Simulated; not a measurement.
# The self-interstitial Ga_i (8-fold void) in ZnGa2S4 (P-42m) at charge +2

Aim: the structure, spin and electronic states of Ga_i (8-fold void) in ZnGa2S4 (P-42m) with charge +2. The model is a cell of 56 host atoms with 1 Ga put in.

Main program and level: unnamed code; plane-wave PAW DFT, PBEsol; relaxation and single points of a defect supercell at fixed charge in a uniform background.

### 1. Set-up

The cell holds 57 atoms: 8 Zn, 17 Ga and 32 S. Cell: a = 10.316 Å, b = 10.316 Å, c = 10.649 Å, α = 90.0°, β = 90.0°, γ = 90.0°. It derives from ZnGa2S4 (space group P-42m). Nearest the centre at fractional (0.000, 1.000, 0.250): Ga57 at 0.00 Å, S20 at 2.38 Å, S5 at 2.38 Å, S35 at 2.38 Å, S46 at 2.38 Å, Ga16 at 2.58 Å, Ga31 at 2.58 Å, Ga3 at 2.58 Å. The cell carries charge +2.

As a file:

```xyz
57
Lattice="10.3158 0.0000 0.0000 0.0000 10.3158 0.0000 0.0000 0.0000 10.6494" Properties=species:S:1:pos:R:3 pbc="T T T"
Zn    0.0000    0.0000    0.0000
Ga    0.0000    2.5790    2.6623
Ga    2.5790    0.0000    2.6623
S     3.7887    3.7887    1.2783
S     1.3692    1.3692    1.2783
S     1.3692    3.7887    4.0464
S     3.7887    1.3692    4.0464
Zn    0.0000    0.0000    5.3247
Ga    0.0000    2.5790    7.9870
Ga    2.5790    0.0000    7.9870
S     3.7887    3.7887    6.6030
S     1.3692    1.3692    6.6030
S     1.3692    3.7887    9.3710
S     3.7887    1.3692    9.3710
Zn    0.0000    5.1579    0.0000
Ga    0.0000    7.7369    2.6623
Ga    2.5790    5.1579    2.6623
S     3.7887    8.9466    1.2783
S     1.3692    6.5271    1.2783
S     1.3692    8.9466    4.0464
S     3.7887    6.5271    4.0464
Zn    0.0000    5.1579    5.3247
Ga    0.0000    7.7369    7.9870
Ga    2.5790    5.1579    7.9870
S     3.7887    8.9466    6.6030
S     1.3692    6.5271    6.6030
S     1.3692    8.9466    9.3710
S     3.7887    6.5271    9.3710
Zn    5.1579    0.0000    0.0000
Ga    5.1579    2.5790    2.6623
Ga    7.7369    0.0000    2.6623
S     8.9466    3.7887    1.2783
S     6.5271    1.3692    1.2783
S     6.5271    3.7887    4.0464
S     8.9466    1.3692    4.0464
Zn    5.1579    0.0000    5.3247
Ga    5.1579    2.5790    7.9870
Ga    7.7369    0.0000    7.9870
S     8.9466    3.7887    6.6030
S     6.5271    1.3692    6.6030
S     6.5271    3.7887    9.3710
S     8.9466    1.3692    9.3710
Zn    5.1579    5.1579    0.0000
Ga    5.1579    7.7369    2.6623
Ga    7.7369    5.1579    2.6623
S     8.9466    8.9466    1.2783
S     6.5271    6.5271    1.2783
S     6.5271    8.9466    4.0464
S     8.9466    6.5271    4.0464
Zn    5.1579    5.1579    5.3247
Ga    5.1579    7.7369    7.9870
Ga    7.7369    5.1579    7.9870
S     8.9466    8.9466    6.6030
S     6.5271    6.5271    6.6030
S     6.5271    8.9466    9.3710
S     8.9466    6.5271    9.3710
Ga    0.0000   10.3158    2.6623
```

The host's dielectric constants go in as inputs: (6.37, 6.37, 6.30) for the electrons alone, (9.81, 9.81, 9.20) with the ions, computed on the host (DFPT, PBEsol).

The cell's shortest repeat is 10.3 Å.

The total moment is held at 1 μB.

### 2. Relaxation, PBEsol

Each atom starts 0.05 Å or so off its site in a random direction: a symmetric start keeps its symmetry, and would miss off-centre moves and Jahn–Teller distortions. Forces are taken at one point at (¼, ¼, ¼). The cell holds 2 electrons fewer than the neutral one, with a uniform background that keeps it neutral on the whole. The electron count is odd, so at least one spin is unpaired; this run locks the moment at 1 μB.

Input file qp2_M1.relax/input.yaml:

```yaml
crystal:
  lattice:
    - [5.15790127, 0.0, 0.0]
    - [0.0, 5.15790127, 0.0]
    - [0.0, 0.0, 5.32468089]
  atoms:
    - { symbol: Zn, position: [0.0, 0.0, 0.0] }
    - { symbol: Ga, position: [0.0, 0.5, 0.5] }
    - { symbol: Ga, position: [0.5, 0.0, 0.5] }
    - { symbol: S, position: [0.73454701, 0.73454701, 0.24007607] }
    - { symbol: S, position: [0.26545299, 0.26545299, 0.24007607] }
    - { symbol: S, position: [0.26545299, 0.73454701, 0.75992393] }
    - { symbol: S, position: [0.73454701, 0.26545299, 0.75992393] }
  supercell: [2, 2, 2]
  defects: [{ interstitial: { symbol: Ga, position: [0.0, 1.0, 0.25] } }]
total_charge: 2
basis:
  ecutwfc: 420
  xc_grid: 2
hamiltonian:
  xc: pbesol
kpoints:
  mp_grid: { grid: [1, 1, 1], shift: [0.25, 0.25, 0.25] }
magnetization:
  spin_polarized: true
  initial_magnetization: 1
  spin_locking: { lock_magnetization: hard }
scf:
  occupations: { method: fixed }
  max_iter: 60
output:
  forces: true
  charged_corrections: { epsilon: [6.37, 6.37, 6.3], static_epsilon: [9.81, 9.81, 9.2] }
relax:
  f_tol: 0.02
  max_steps: 80
  random_displacement: { amplitude: 0.05, seed: 8793 }
checkpoint:
  write: "../qp2_M1.relax.run"
  compress: false
  write_wavefunctions: true
  write_every: 100000
```

Launch:

```console
dft run input.yaml --threads 4 --pin off --max-ram 6594MiB --backend cpu --events-out ev --progress --plain --runs-dir out
```

Numbers of over 12 decimals in the logs are rounded to 6 here.

The program printed:

```text
[... repeated set-up lines and file paths are left out, and long positions are rounded to six places ...]
Engine: dft, x86_64-unknown-linux-gnu
Pseudopotentials: kind: paw
Pseudopotential: Zn, paw, valence charge 12, recommended cutoff 420 eV (normal), Zn.paw
Pseudopotential: Ga, paw, valence charge 13, recommended cutoff 420 eV (normal), Ga.paw
Pseudopotential: S, paw, valence charge 6, recommended cutoff 420 eV (normal), S.paw
Functional definition: PBEsol
  exchange = pbesol_x
  correlation = pbesol_c
Crystal: 57 atoms, lattice volume = 1133.260 Å³
Basis set: ecut = 420 eV, 22207 PW (Γ), exchange–correlation on 144×144×144 points (8 copies of the dense FFT grid, shifted against one another)
Bands: 311, of which v1, the nominal top of the filled ones, is band 254 counted from 1 (253 counted from 0)
Symmetry: 1 space group operations
k-points: 1
Non-local potential: Zn, projectors of the file, l = 0: 2, l = 1: 2, l = 2: 3, l = 3: 1
Non-local potential: Ga, projectors of the file, l = 0: 2, l = 1: 2, l = 2: 3, l = 3: 1
Non-local potential: S, projectors of the file, l = 0: 2, l = 1: 2, l = 2: 2
PAW form: soft (Blöchl's): semilocal exchange-correlation on the pseudo side does not see the compensation charge
PAW frozen core: Zn, regenerated for the run's functional, and the local potential with it (the file was generated under x = pbe(κ = 0.804, μ = 0.219515), c = pbe(β = 0.066725))
PAW frozen core: Ga, regenerated for the run's functional, and the local potential with it (the file was generated under x = pbe(κ = 0.804, μ = 0.219515), c = pbe(β = 0.066725))
PAW frozen core: S, regenerated for the run's functional, and the local potential with it (the file was generated under x = pbe(κ = 0.804, μ = 0.219515), c = pbe(β = 0.066725))
PAW one-centre angular grid: Zn, 590 points (default); XC on 64 Gauss nodes
PAW one-centre angular grid: Ga, 590 points (default); XC on 64 Gauss nodes
PAW one-centre angular grid: S, 110 points (default); XC on 64 Gauss nodes
Initial density: superposition of atomic densities (chi_scale 0.1, normalization cell, long waves kept (reshape's long-wave potential 0.05 eV rms))
Starting moments: Σ|m| = 1 μB on 57 of 57 sites
Initial wavefunctions: pseudopotential atomic-orbital guess
Functional: x = pbesol(κ = 0.804, μ = 0.123457), c = pbesol(β = 0.046)
SCF iter   1: F=—  HF=-118253.624009 eV  |F-HF|=—  |Δ(HF+E_count)|=         —  Δρ=1.89e-2 (↑1.82e-2 ↓1.89e-2)  dr2=1.63e1  dr2_m=8.28e-2  M=1.000 μB ∫|m|=1.071 μB  β_m=0.30  ethr=3.10e-3  ⟨swp⟩=4.0  Hψ=1920  notcnv=0  defer=98
preconditioner: auto → Resta (q_TF=auto, 2.386 Å⁻¹)  ε∞=4.7  [insulator: Δε(μ)=0.482 eV  Ē_g=12.864 eV  n_scr=252 (ndim 8)  ℏωp=24.8 eV  f_vac=0.000  ε∞_Penn≈4.7]
spin=Collinear: Resta preconditioning applied to the charge; magnetization (m = ρ↑ − ρ↓) channel mixes plain (no charge-response kernel on spin).
SCF iter   2: F=—  HF=-118251.017434 eV  |F-HF|=—  |Δ(HF+E_count)|=    2.61e0  Δρ=1.38e-2 (↑1.32e-2 ↓1.38e-2)  dr2=7.81e0  dr2_m=4.35e-2  M=1.000 μB ∫|m|=1.077 μB  β_m=0.61  ethr=3.10e-3  ⟨swp⟩=1.0  Hψ=678  notcnv=0  defer=100
SCF iter   3: F=—  HF=-118249.164753 eV  |F-HF|=—  |Δ(HF+E_count)|=    1.85e0  Δρ=2.79e-3 (↑2.79e-3 ↓2.74e-3)  dr2=3.06e-1  dr2_m=9.06e-4  M=1.000 μB ∫|m|=1.111 μB  β_m=0.59  ethr=1.54e-3  ⟨swp⟩=2.5  Hψ=856  notcnv=0  defer=111
SCF iter   4: F=—  HF=-118249.082705 eV  |F-HF|=—  |Δ(HF+E_count)|=   8.20e-2  Δρ=1.22e-3 (↑1.22e-3 ↓1.22e-3)  dr2=6.82e-2  dr2_m=5.14e-5  M=1.000 μB ∫|m|=1.118 μB  β_m=0.62  ethr=6.04e-5  ⟨swp⟩=2.0  Hψ=1195  notcnv=0  defer=110
SCF iter   5: F=—  HF=-118249.090637 eV  |F-HF|=—  |Δ(HF+E_count)|=   7.93e-3  Δρ=5.54e-4 (↑5.48e-4 ↓5.54e-4)  dr2=1.19e-2  dr2_m=6.87e-6  M=1.000 μB ∫|m|=1.121 μB  β_m=0.61  ethr=1.34e-5  ⟨swp⟩=2.0  Hψ=799  notcnv=0  defer=111
SCF iter   6: F=—  HF=-118249.093149 eV  |F-HF|=—  |Δ(HF+E_count)|=   2.51e-3  Δρ=2.63e-4 (↑2.61e-4 ↓2.63e-4)  dr2=2.90e-3  dr2_m=4.03e-6  M=1.000 μB ∫|m|=1.122 μB  β_m=0.66  ethr=2.35e-6  ⟨swp⟩=2.0  Hψ=1021  notcnv=0  defer=111
SCF iter   7: F=—  HF=-118249.095518 eV  |F-HF|=—  |Δ(HF+E_count)|=   2.37e-3  Δρ=8.08e-5 (↑7.98e-5 ↓8.08e-5)  dr2=3.04e-4  dr2_m=3.75e-7  M=1.000 μB ∫|m|=1.122 μB  β_m=0.77  ethr=5.72e-7  ⟨swp⟩=3.0  Hψ=1111  notcnv=0  defer=111
SCF iter   8: F=—  HF=-118249.095874 eV  |F-HF|=—  |Δ(HF+E_count)|=   3.56e-4  Δρ=1.84e-5 (↑1.84e-5 ↓1.79e-5)  dr2=1.40e-5  dr2_m=2.04e-8  M=1.000 μB ∫|m|=1.121 μB  β_m=0.83  ethr=5.99e-8  ⟨swp⟩=2.0  Hψ=1013  notcnv=0  defer=111
SCF iter   9: F=-118249.095880 eV  HF=-118249.095891 eV  |F-HF|=1.07e-5  |Δ(HF+E_count)|=   1.73e-5  Δρ=1.46e-5 (↑1.45e-5 ↓1.46e-5)  dr2=6.29e-6  dr2_m=1.50e-9  M=1.000 μB ∫|m|=1.121 μB  ethr=1.97e-9  ⟨swp⟩=4.0  Hψ=1899  notcnv=0
SCF 1 converged in 9 iterations: F = -118249.095880 eV  dr2 = 6.29e-6
  greatest PAW one-centre occupation: 0.995 electrons in one spin orbital (limit 2), on the Ga atom at site 15 (counted from 0), in its partial waves of l = 2
relax step   1: F+E_penalty+E_count = -118249.09588040 eV  Δ(F+E_penalty+E_count) = +0.000e0 eV  max|allowed force component| = 3.492e0 eV/Å  Δτ_max = 0.0000 Å  (9 SCF iters, dr2 threshold 1.00e-5 eV, accepted)
[... the SCF cycles and remarks between the steps are left out from here to the last step ...]
relax step   2: F+E_penalty+E_count = -118250.88555625 eV  Δ(F+E_penalty+E_count) = -1.790e0 eV  max|allowed force component| = 1.445e0 eV/Å  Δτ_max = 0.1695 Å  (6 SCF iters, dr2 threshold 1.00e-4 eV, accepted)
relax step   3: F+E_penalty+E_count = -118251.51327231 eV  Δ(F+E_penalty+E_count) = -6.277e-1 eV  max|allowed force component| = 3.921e-1 eV/Å  Δτ_max = 0.1772 Å  (6 SCF iters, dr2 threshold 1.00e-4 eV, accepted)
relax step   4: F+E_penalty+E_count = -118251.60550748 eV  Δ(F+E_penalty+E_count) = -9.224e-2 eV  max|allowed force component| = 1.409e-1 eV/Å  Δτ_max = 0.1014 Å  (6 SCF iters, dr2 threshold 1.13e-5 eV, accepted)
relax step   5: F+E_penalty+E_count = -118251.55315627 eV  Δ(F+E_penalty+E_count) = +5.235e-2 eV  max|allowed force component| = 1.995e-1 eV/Å  Δτ_max = 0.2000 Å  (8 SCF iters, dr2 threshold 1.46e-6 eV, rejected (line search))
relax step   6: F+E_penalty+E_count = -118251.63199620 eV  Δ(F+E_penalty+E_count) = -2.649e-2 eV  max|allowed force component| = 3.859e-2 eV/Å  Δτ_max = 0.0603 Å  (9 SCF iters, accepted)
relax step   7: F+E_penalty+E_count = -118251.63400406 eV  Δ(F+E_penalty+E_count) = -2.008e-3 eV  max|allowed force component| = 2.757e-2 eV/Å  Δτ_max = 0.0123 Å  (7 SCF iters, accepted)
SCF iter   1: F=—  HF=-118251.634067 eV  |F-HF|=—  |Δ(HF+E_count)|=         —  Δρ=1.10e-4 (↑9.63e-5 ↓1.10e-4)  dr2=2.38e-4  dr2_m=3.17e-6  M=1.000 μB ∫|m|=1.142 μB  β_m=0.30  ethr=4.88e-7  ⟨swp⟩=5.0  Hψ=1408  notcnv=0  defer=111
SCF iter   2: F=—  HF=-118251.634042 eV  |F-HF|=—  |Δ(HF+E_count)|=   2.46e-5  Δρ=7.83e-5 (↑6.92e-5 ↓7.83e-5)  dr2=1.20e-4  dr2_m=1.63e-6  M=1.000 μB ∫|m|=1.142 μB  β_m=0.65  ethr=4.70e-8  ⟨swp⟩=1.0  Hψ=678  notcnv=0  defer=111
SCF iter   3: F=—  HF=-118251.634020 eV  |F-HF|=—  |Δ(HF+E_count)|=   2.24e-5  Δρ=7.29e-6 (↑7.29e-6 ↓7.03e-6)  dr2=2.29e-6  dr2_m=1.57e-8  M=1.000 μB ∫|m|=1.142 μB  β_m=0.72  ethr=2.37e-8  ⟨swp⟩=2.0  Hψ=810  notcnv=0  defer=106
SCF iter   4: F=—  HF=-118251.634470 eV  |F-HF|=—  |Δ(HF+E_count)|=   4.50e-4  Δρ=3.51e-6 (↑3.43e-6 ↓3.51e-6)  dr2=4.96e-7  dr2_m=2.70e-9  M=1.000 μB ∫|m|=1.142 μB  β_m=0.66  ethr=4.51e-10  ⟨swp⟩=2.0  Hψ=1023  notcnv=0  defer=106
SCF iter   5: F=-118251.634469 eV  HF=-118251.634469 eV  |F-HF|=4.76e-8  |Δ(HF+E_count)|=   1.62e-7  Δρ=1.51e-6 (↑1.50e-6 ↓1.51e-6)  dr2=8.98e-8  dr2_m=3.74e-10  M=1.000 μB ∫|m|=1.142 μB  ethr=1.97e-11  ⟨swp⟩=2.0  Hψ=2079  notcnv=0
SCF 8 converged in 5 iterations: F = -118251.634469 eV  dr2 = 8.98e-8
relax step   8: F+E_penalty+E_count = -118251.63446939 eV  Δ(F+E_penalty+E_count) = -4.653e-4 eV  max|allowed force component| = 1.135e-2 eV/Å  Δτ_max = 0.0039 Å  (5 SCF iters, accepted)
NSCF: frozen V_eff on 1 k-points
the band table was solved once a step of the walk had ended and its energy, with any forces and stress, was formed, with the checks that follow a solve (2535 applications of the Hamiltonian). They found nothing against the state; [...]
SCF converged after 5 iterations
Magnetization: 1.0000 μB (254.0000 up, 253.0000 down)
Absolute magnetization: 1.0893 μB (∫|ρ↑−ρ↓|, with the PAW one-centre terms)
Spin contamination: 0.0006 ħ² per cell (⟨S²⟩ above its minimum at these occupations)
Per-site moments (μB) at R_I (Å): [(0.00881607, 0.924073), (0.020335, 0.921397), (0.020627, 0.921187), [... 54 left out ...]
Free energy (F): -118251.634469 eV
Harris-Foulkes:  -118251.634469 eV  (|F-HF|=4.76e-8)
Internal energy: -118251.634469 eV  (E = F + TS)
E sigma→0 (E₀):  -118251.634469 eV
Fermi energy:    8.097153 (↑ 8.097153, ↓ 5.880403) eV
--- Per-component energies (eV) ---
  E_band       = -1204.375864
  E_kinetic    = 6411.572830
  E_local      = -57678.019591  (includes V_loc(G=0)·N_el)
  E_nonlocal   = 13109.702638
  E_hartree    = 25748.947693
  E_xc         = -5303.314064
  E_vxc        = -4175.320499  (∫ρ·V_xc dr)
  E_paw        = -66192.084176  (= ΣΔE_a)
  E_vpaw       = -10370.213884  (= ΣTr[D̂ρ^β])
  E_aug_tail   = -0.004881  (compensation charges beyond the density's cutoff)
  E_ewald      = -34371.466759
  E_core_change = 23.031840  (= ΣΔE_core)
  E_smearing   = -0.000000  (= −TS)
  E_closure    = -0.000000  (closes the sum)
  E_deformation_potential = 25.444946  (in the stress; not in F)
  Σ components = -118251.634469   (vs F -118251.634469, Δ=0.00e0)
--- Forces (eV/Å), atoms counted from 1 ---
  atom   1  Zn    -0.00698101    -0.01046270    -0.01134584
  atom   2  Ga     0.00084729    -0.00547443     0.00391838
  atom   3  Ga    -0.00626873     0.00050682    -0.00418984
  [... 1 atom left out ...]
  atom   5  S      0.00695161     0.00529431     0.00364855
  [... 2 atoms left out ...]
  atom   8  Zn    -0.00087648    -0.00025058    -0.00675324
  [... 7 atoms left out ...]
  atom  16  Ga     0.00183033     0.00424720    -0.00058285
  [... 3 atoms left out ...]
  atom  20  S      0.00056899    -0.00088668     0.00671545
  [... 10 atoms left out ...]
  atom  31  Ga     0.00032142    -0.00323599    -0.00696984
  [... 3 atoms left out ...]
  atom  35  S      0.00295616     0.00392427     0.00692255
  [... 10 atoms left out ...]
  atom  46  S     -0.00126529    -0.00263148     0.00125762
  [... 10 atoms left out ...]
  atom  57  Ga     0.00010253     0.00312351    -0.00963576
  max |Σ_I F_I| component: 1.61e-5 eV/Å
--- Charged-cell corrections in eV (Makov–Payne, q = +2.000 e, ε = [9.810, 9.810, 9.200]) ---
  F (periodic)     = -118251.634469  (uncorrected; the corrections below are reported, never added to it)
  E_corr1          = +0.815074  (monopole, q²α_M/2ε̄L, of the cell on which ε is isotropic)
  F Makov-Payne    = -118250.819395  (F + E_corr1; no measured alignment; for a localised charge, not one spread in a band: unchecked)
  no potential alignment in this run, which stands beside a crystal: run the host's input off dft write-host-input, and read the two finished runs by dft place-levels (neither reads a slab, a wire or a sheet, whose cell leaves a vacuum)
--- Band table (eV) ---
  k-point 0 ↑: bands = ["-9.0007", "-8.9404", "-8.9345", "-8.7750", [... 303 left out ...] "12.1841", "12.2438", "12.2647", "12.3098"]
  k-point 0 ↓: bands = ["-8.9792", "-8.9191", "-8.9074", "-8.7621", [... 303 left out ...] "12.2022", "12.2705", "12.2844", "12.3335"]
--- Relaxed structure (8 steps of the walk, 7 accepted, 0 SCFs on fresh bases) ---
  F+E_penalty+E_count = -118251.63446939 eV   max|allowed force component| = 1.135e-2 eV/Å
  atoms:
    - { symbol: Zn, position: [-0.000394, -0.000138, -0.025015] }
    - { symbol: Ga, position: [-4.246961329136495e-6, 0.280698, 0.251302] }
    - { symbol: Ga, position: [0.280850, 1.1335025967198487e-5, 0.251678] }
    [... 1 atom left out ...]
    - { symbol: S, position: [0.127189, 0.127152, 0.128980] }
    [... 2 atoms left out ...]
    - { symbol: Zn, position: [0.001046, 0.000695, 0.527029] }
    [... 7 atoms left out ...]
    - { symbol: Ga, position: [0.000227, 0.716285, 0.244900] }
    [... 3 atoms left out ...]
    - { symbol: S, position: [0.127944, 0.871494, 0.372104] }
    [... 10 atoms left out ...]
    - { symbol: Ga, position: [0.716585, 0.000599, 0.245273] }
    [... 3 atoms left out ...]
    - { symbol: S, position: [0.871655, 0.127839, 0.372152] }
    [... 10 atoms left out ...]
    - { symbol: S, position: [0.870787, 0.871100, 0.125176] }
    [... 10 atoms left out ...]
    - { symbol: Ga, position: [-0.002364, -0.002572, 0.249913] }
```

Wall time 2.4 min (4 threads of Intel Xeon Platinum 8488C (Sapphire Rapids), shared host); peak memory 3.8 GiB; 9.4 min of CPU time.

Step by step:

```csv
step,energy less that of the first step (eV),largest force component (eV/Å)
1,0.0000,3.4919
2,-1.7897,1.4455
3,-2.4174,0.3921
4,-2.5096,0.1409
5,-2.4573,0.1995
6,-2.5361,0.0386
7,-2.5381,0.0276
8,-2.5386,0.0113
```

Relaxation step 5 was tried and not accepted.

The atoms that moved most (Å, from the sites as typed, ahead of the random displacement):

```csv
atom,dx,dy,dz,length
Ga16,0.002,-0.348,-0.055,0.352
Ga31,-0.345,0.006,-0.051,0.349
Ga3,0.318,0.000,0.017,0.319
Ga2,0.000,0.317,0.013,0.317
Zn8,0.011,0.007,0.287,0.287
Zn1,-0.004,-0.001,-0.267,0.267
S19,0.099,-0.085,-0.065,0.146
S33,-0.083,0.098,-0.065,0.143
```

The largest force component ends at 0.0113 eV/Å, within the tolerance of 0.02 eV/Å. The energy fell by 2.54 eV, counted from the randomly displaced start.

Neighbours of Ga57 at the end:

```csv
atom,distance (Å)
S46,2.275
S20,2.278
S35,2.279
S5,2.288
Ga31,2.900
Ga16,2.901
Ga3,2.922
Ga2,2.922
Zn1,2.928
Zn8,2.952
```

(Continued in part 2 of 2.)

[Logs are printed without paths, hosts, clocks, repeated set-up lines and the standing remarks that a program may print on its own settings, such as how far it seeks lower states.]

[Hosts, paths, dates, database ids (printed as entryN), source tags and the programs' standing remarks are cut or masked in the printed files.]

[A defect's name tells the site on which it was built; relaxed atoms can leave that site.]

[For some hosts the program warned that the k-mesh of the response run may be too coarse for force constants and the static dielectric constant; such warnings are not shown here.]
